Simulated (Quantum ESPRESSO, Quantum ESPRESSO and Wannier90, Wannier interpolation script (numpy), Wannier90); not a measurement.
# FeO: anisotropy of the anomalous Hall effect

The moments of FeO are set along different axes. Does the Hall vector follow them, and does its size change?

Calculated with Quantum ESPRESSO and Wannier90; PBE with U = 4.5 eV on Fe, plane waves, spinors with spin–orbit coupling; Wannier interpolation.

Most raw output is cut from this account.

### Step 1. Starting point

The structure is trigonal, space group R-3m (No. 166). Conventional cell: a = 3.038 Å, b = 3.038 Å, c = 7.559 Å, α = 90.00°, β = 90.00°, γ = 120.00°. Fe has 6 O at 2.16 Å nearest. Nearest to O lie 6 Fe at 2.16 Å. Farther neighbours and most contacts between anions are not listed.

The cell is taken from the Crystallography Open Database. 

### Step 2. The state with spin–orbit coupling, Quantum ESPRESSO

Anomalous and spin Hall currents need spin–orbit coupling here, so the states are spinors from the start. The run fixes the density and the energy scale for the windows of the Wannier step. With the coupling on, the direction of the moments lowers the symmetry and decides which components may be finite.

Starting order: parallel moments, majority spin along (0.00, 0.00, 1.00).

The input, scf.in:

```
&control
  calculation = 'scf', prefix = 'w', outdir = './tmp', pseudo_dir = './pseudo'
/
&system
  ibrav = 0, nat = 2, ntyp = 2
  ecutwfc = 77
  occupations = 'smearing', smearing = 'fd', degauss = 0.003675
  nbnd = 31
  noncolin = .true., lspinorb = .true.
  starting_magnetization(1) = 0.375, angle1(1) = 0.0000, angle2(1) = 0.0000
/
&electrons
  conv_thr = 1e-09, mixing_beta = 0.4, mixing_mode = 'plain', electron_maxstep = 100
/
CELL_PARAMETERS angstrom
 1.51882090 0.87689166 2.51957728
 -1.51882090 0.87689166 2.51957728
 0.00000000 -1.75378331 2.51957728
ATOMIC_SPECIES
 Fe 1.0 Fe.upf
 O 1.0 O.upf
ATOMIC_POSITIONS crystal
 Fe 0.00000000 0.00000000 0.00000000
 O 0.50000000 0.50000000 0.50000000
K_POINTS automatic
 8 8 8 0 0 0
HUBBARD ortho-atomic
 U Fe-3d 4.5
```

Launch:

```bash
$ OMP_NUM_THREADS=1 mpirun -n 4 pw.x -nk 4 -in scf.in > scf.out
```

Elapsed: 62 s, on 4 MPI ranks of Intel Xeon Platinum 8259CL at 2.50GHz (Skylake/Cascade Lake), shared host.

This step gave:

* Fermi energy: 15.05 eV
* magnetization: 0, 0, 4 μB
* absolute magnetization: 4.03 μB

The run ends ferromagnetic, in the typed pattern.

### Step 3. States on the Wannier mesh

This interface needs every point of a uniform mesh, without symmetry, and many empty states for the outer window.

The input, nscf.in:

```
&control
  calculation = 'nscf', prefix = 'w', outdir = './tmp', pseudo_dir = './pseudo', verbosity = 'low'
/
&system
  ibrav = 0, nat = 2, ntyp = 2
  ecutwfc = 77
  occupations = 'smearing', smearing = 'fd', degauss = 0.003675
  nbnd = 40
  noncolin = .true., lspinorb = .true.
  starting_magnetization(1) = 0.375, angle1(1) = 0.0000, angle2(1) = 0.0000
  nosym = .true., noinv = .true.
/
&electrons
  conv_thr = 1e-09, mixing_beta = 0.4, mixing_mode = 'plain', electron_maxstep = 100, diago_full_acc = .true.
/
CELL_PARAMETERS angstrom
 1.51882090 0.87689166 2.51957728
 -1.51882090 0.87689166 2.51957728
 0.00000000 -1.75378331 2.51957728
ATOMIC_SPECIES
 Fe 1.0 Fe.upf
 O 1.0 O.upf
ATOMIC_POSITIONS crystal
 Fe 0.00000000 0.00000000 0.00000000
 O 0.50000000 0.50000000 0.50000000
K_POINTS crystal
216
 0.0000000000 0.0000000000 0.0000000000 0.00462963
 0.0000000000 0.0000000000 0.1666666667 0.00462963
 0.0000000000 0.0000000000 0.3333333333 0.00462963
 ... (the rest of the uniform mesh)
HUBBARD ortho-atomic
 U Fe-3d 4.5
```

Launch:

```bash
$ OMP_NUM_THREADS=1 mpirun -n 4 pw.x -nk 4 -in nscf.in > nscf.out
```

The job ended after 82 s (4 MPI ranks; 5.4 min of CPU time).

### Step 4. Overlaps, projections and spin matrices

Overlaps between neighbouring points give spreads and the position operator; the spin matrices serve the spin current.

The input, pw2wan.in:

```
&inputpp
  outdir = './tmp', prefix = 'w', seedname = 'w'
  write_mmn = .true., write_amn = .true., write_spn = .true., spn_formatted = .true.
/
```

Launch:

```bash
$ OMP_NUM_THREADS=1 mpirun -n 4 pw2wannier90.x -in pw2wan.in > pw2wannier90.out
```

The job ended after 39 s (4 MPI ranks).

### Step 5. Wannier90

The subspace is chosen for smoothness across the zone with the frozen states kept; with no localisation steps the functions are the projections of the trial orbitals on that subspace.

The input, w.win:

```
num_wann = 20
num_bands = 32
exclude_bands = 1-8
dis_win_max = 35.26
dis_froz_max = 18.05
dis_num_iter = 100
dis_conv_tol = 1e-7
dis_mix_ratio = 0.8
num_iter = 0
conv_tol = 1e-6
conv_window = 4
num_print_cycles = 50
guiding_centres = true
spinors = true
spn_formatted = true
write_u_matrices = true
begin projections
f=0.000000,0.000000,0.000000:s;d
f=0.500000,0.500000,0.500000:s;p
end projections
begin unit_cell_cart
ang
 1.51882090 0.87689166 2.51957728
 -1.51882090 0.87689166 2.51957728
 0.00000000 -1.75378331 2.51957728
end unit_cell_cart
begin atoms_frac
Fe 0.00000000 0.00000000 0.00000000
O 0.50000000 0.50000000 0.50000000
end atoms_frac
mp_grid = 6 6 6
begin kpoints
 0.0000000000 0.0000000000 0.0000000000
 0.0000000000 0.0000000000 0.1666666667
 0.0000000000 0.0000000000 0.3333333333
 ... (the rest of the uniform mesh)
end kpoints
```

Launch:

```bash
$ OMP_NUM_THREADS=1 mpirun -n 4 wannier90.x w > wannier90.out
```

Numbers from this step:

```
gauge-invariant spread : 12.97 Å²
diagonal spread        : 1.27e-5 Å²
off-diagonal spread    : 3.086 Å²
total spread           : 16.05 Å²
```

Interpolated by postw90 (geninterp) along a path through the zone, the model misses the run's bands near the Fermi energy by 9.9 meV r.m.s. (82 meV at most).

### Step 6. Interpolation on dense meshes

Now the model is summed over the zone. Several meshes show the convergence; the finer ones use the symmetry of the state to skip equivalent points.

A script takes Wannier90's subspace and gauge as they are, with no iterations of its own, and reads the exact spin matrices. Pairs of states closer than 0.02 eV are damped in the spin and orbital sums (the key broadening serves the optics alone). Meshes are rounded to multiples of the Wannier mesh, and the results are averaged over the point group, which imposes its zeros and equalities. Vectors are given as (σ_yz, σ_zx, σ_xy). The axis is that of the majority spin, which the programs print as a positive magnetization (up less down electrons); the magnetic moment of electrons points against their spin, so papers that count along it give the other sign.

The input, berry.in:

```
seed = w
model = wannier90
reduce_mesh = true
fermi_energy = 15.05165
temperature = 100
threads = 4
electrons = 14
moments = 0.000 0.000 3.558  -0.000 0.000 0.233
meshes = 42 42 42  84 84 84  126 126 126
outer_window = -6.1 35.26
frozen_window = -6.1 18.05
broadening = 0.05
plane = -0.5 -0.5 -0.0  1 0 0  0 1 0
plane_points = 61
node_window = 0.2
node_mesh = 14
```

Launch:

```bash
$ python berry.py berry.in
```

It took 2.3 min on 4 threads; peak memory 0.35 GiB; 8.3 min of CPU time.

The model follows the run's bands within 1.5 eV of the Fermi energy to 9.9 meV r.m.s. and 82 meV at worst, inside the 50 and 400 meV that were set as limits.

On the meshes from coarse to fine the Hall conductivity along the spin axis at 100 K reads -135, -169 and -196 S/cm. The last step changes it by about 14 %, so the sum is not converged.

On the meshes from coarse to fine the spin Hall component z:xy at 100 K reads -83, -96 and -101 (hbar/e) S/cm. The last step changes it by about 5 %.

T = 100 K, mesh [126, 126, 126]. Anomalous Hall conductivity, xy against shift of the Fermi energy, zero at the neutral filling:

| shift of the Fermi energy (eV) | anomalous Hall conductivity, xy (S/cm) |
| --- | --- |
| -1.50 | -3.8 |
| -1.35 | -5.2 |
| -1.20 | -6.8 |
| -1.05 | -8.7 |
| -0.95 | -10.2 |
| -0.80 | -12.8 |
| -0.65 | -11.8 |
| -0.50 | -84.7 |
| -0.35 | -181 |
| -0.20 | -240 |
| -0.05 | -149 |
| 0.00 | -196 |
| 0.05 | -226 |
| 0.20 | -131 |
| 0.35 | 145 |
| 0.50 | -64.4 |
| 0.65 | 106 |
| 0.80 | -0.2 |
| 0.95 | -0.5 |
| 1.05 | -0.7 |
| 1.20 | -1.8 |
| 1.35 | -2.4 |
| 1.50 | -1.5 |

T = 100 K, mesh [126, 126, 126]. The spin Hall conductivity, z:xy by shift of the Fermi energy, zero at the neutral filling:

| shift of the Fermi energy (eV) | spin Hall conductivity, z:xy ((hbar/e) S/cm) |
| --- | --- |
| -1.50 | -2.1 |
| -1.35 | -2.8 |
| -1.20 | -3.7 |
| -1.05 | -4.6 |
| -0.95 | -5.4 |
| -0.80 | -6.8 |
| -0.65 | -6.9 |
| -0.50 | -41.8 |
| -0.35 | -80.6 |
| -0.20 | -104 |
| -0.05 | -81.6 |
| 0.00 | -101 |
| 0.05 | -112 |
| 0.20 | -79.3 |
| 0.35 | 30.3 |
| 0.50 | -23.4 |
| 0.65 | 32.1 |
| 0.80 | -3.7 |
| 0.95 | -3.8 |
| 1.05 | -3.9 |
| 1.20 | -4.3 |
| 1.35 | -4.9 |
| 1.50 | -5.9 |

### Step 7. The state with spin–orbit coupling, Quantum ESPRESSO

The moments are set along another axis, and the chain is run anew.

Starting order: parallel moments, majority spin along (1.00, 0.00, 0.00).

scf.in: that of step 2 with these lines changed.

```diff
@@ -9,3 +9,3 @@
   noncolin = .true., lspinorb = .true.
-  starting_magnetization(1) = 0.375, angle1(1) = 0.0000, angle2(1) = 0.0000
+  starting_magnetization(1) = 0.375, angle1(1) = 90.0000, angle2(1) = 0.0000
 /
```

Launch:

```bash
$ OMP_NUM_THREADS=1 mpirun -n 4 pw.x -nk 4 -in scf.in > scf.out
```

Wall time 5.3 min (4 MPI ranks).

Numbers from this step:

```yaml
fermi_energy: 15.05 eV
magnetization: 4, 0, 0 μB
absolute_magnetization: 4.03 μB
```

The run ends ferromagnetic, in the typed pattern.

### Step 8. Wannier90

Wannier90 is run for this member, with no localisation steps.

w.win is that of step 5.

Launch:

```bash
$ OMP_NUM_THREADS=1 mpirun -n 4 wannier90.x w > wannier90.out
```

Numbers from this step:

| Property | Result |
| --- | --- |
| gauge-invariant spread | 12.97 Å² |
| diagonal spread | 8.33e-6 Å² |
| off-diagonal spread | 3.091 Å² |
| total spread | 16.06 Å² |

Interpolated by postw90 (geninterp) along a path through the zone, the model misses the run's bands near the Fermi energy by 9.9 meV r.m.s. (82 meV at most).

### Step 9. Berry-phase sums

The same sums are made on Wannier90's model.

The input, berry.in:

```
seed = w
model = wannier90
reduce_mesh = true
fermi_energy = 15.05173
temperature = 100
threads = 4
electrons = 14
moments = 3.558 0.000 -0.000  0.233 0.000 -0.000
meshes = 30 30 30  66 66 66  102 102 102
outer_window = -6.1 35.26
frozen_window = -6.1 18.05
broadening = 0.05
plane = -0.5 -0.5 -0.0  1 0 0  0 1 0
plane_points = 61
node_window = 0.2
node_mesh = 14
```

Launch:

```bash
$ python berry.py berry.in
```

Wall time 3.1 min (4 threads); peak memory 0.35 GiB; 11 min of CPU time.

The model follows the run's bands within 1.5 eV of the Fermi energy to 9.9 meV r.m.s. and 82 meV at worst, inside the 50 and 400 meV that were set as limits.

On the meshes from coarse to fine the Hall conductivity along the spin axis at 100 K reads -341, -343 and -343 S/cm. The last step changes it by under 1 %, so at the Fermi energy the sum has settled for this model.

On the meshes from coarse to fine the spin Hall component x:yz at 100 K reads -158, -157 and -157 (hbar/e) S/cm. The last step changes it by under 1 %, so at the Fermi energy the sum has settled for this model.

T = 100 K, mesh [102, 102, 102]. Anomalous Hall conductivity, yz against shift of the Fermi energy, zero at the neutral filling:

| shift of the Fermi energy (eV) | anomalous Hall conductivity, yz (S/cm) |
| --- | --- |
| -1.50 | -3.8 |
| -1.40 | -4.8 |
| -1.30 | -5.8 |
| -1.20 | -7 |
| -1.10 | -8.3 |
| -1.00 | -9.9 |
| -0.90 | -11.8 |
| -0.80 | -15 |
| -0.65 | -28.2 |
| -0.55 | -42.4 |
| -0.45 | -116 |
| -0.35 | -180 |
| -0.25 | -211 |
| -0.15 | -229 |
| -0.05 | -346 |
| 0.00 | -343 |
| 0.05 | -335 |
| 0.15 | -316 |
| 0.25 | -219 |
| 0.35 | 51.2 |
| 0.45 | -95.1 |
| 0.55 | -85.6 |
| 0.65 | 60.6 |
| 0.80 | -0.3 |
| 0.90 | -0.5 |
| 1.00 | -0.8 |
| 1.10 | -1.3 |
| 1.20 | -1.7 |
| 1.30 | -2.9 |
| 1.40 | -4.6 |
| 1.50 | 144 |

T = 100 K, mesh [102, 102, 102]. Spin Hall conductivity, x:yz against shift of the Fermi energy, zero at the neutral filling:

| shift of the Fermi energy (eV) | spin Hall conductivity, x:yz ((hbar/e) S/cm) |
| --- | --- |
| -1.50 | -2.1 |
| -1.40 | -2.6 |
| -1.30 | -3.2 |
| -1.20 | -3.8 |
| -1.10 | -4.4 |
| -1.00 | -5.2 |
| -0.90 | -6.2 |
| -0.80 | -7.9 |
| -0.65 | -19.2 |
| -0.55 | -23 |
| -0.45 | -54.5 |
| -0.35 | -85.1 |
| -0.25 | -102 |
| -0.15 | -112 |
| -0.05 | -149 |
| 0.00 | -157 |
| 0.05 | -157 |
| 0.15 | -137 |
| 0.25 | -81.7 |
| 0.35 | 30.9 |
| 0.45 | -41.8 |
| 0.55 | -34.8 |
| 0.65 | 24.4 |
| 0.80 | -3.9 |
| 0.90 | -3.9 |
| 1.00 | -4 |
| 1.10 | -4.1 |
| 1.20 | -4.3 |
| 1.30 | -4.7 |
| 1.40 | -5.3 |
| 1.50 | -5.9 |

### Step 10. Side by side

| run | Hall conductivity along the spin axis (S/cm) | miss along the path near the Fermi energy, r.m.s. (eV) | Hall vector (S/cm) |
| --- | --- | --- | --- |
| spin along (0.00, 0.00, 1.00) | -196 | 0.0099 | (0, 0, -196) |
| spin along (1.00, 0.00, 0.00) | -343 | 0.0099 | (-343, 0, 0) |

### Step 11. What came out

- Hall conductivity along the spin axis, spin along (0.00, 0.00, 1.00): -196 S/cm, in doubt
- Hall conductivity along the spin axis, spin along (1.00, 0.00, 0.00): -343 S/cm

What this shows: The part along the spin axis is -196 and -343 S/cm for the axes in turn, a spread of 43 % of the largest, against a last mesh step of up to 27 S/cm. In doubt for spin along (0.00, 0.00, 1.00): the Hall value (not converged in the mesh). The free energies of the axes agree within 0.05 meV a cell, too close to name an easy axis. Only the intrinsic part is computed; wherever there are carriers, scattering adds side-jump and skew parts of either sign. The typed magnetic state was kept; it was not shown to be the lowest, and a real sample may order otherwise.

[Logs and program files are shortened in this print: banners, set-up blocks, solver, clock and traceback lines can be left out without a mark of their own.]

[Logs are printed without paths, hosts, clocks, repeated set-up lines and the standing remarks that a program may print on its own settings, such as how far it seeks lower states.]

[Hosts, paths, dates, database ids (printed as entryN), source tags and the programs' standing remarks are cut or masked in the printed files.]

[Where a cell is said to come from a database of computed structures, the database is the Materials Project.]

[Lattice constants of own cells that a recipe calls measured were typed without a cited source.]

[This study's Quantum ESPRESSO runs used version 7.5.]
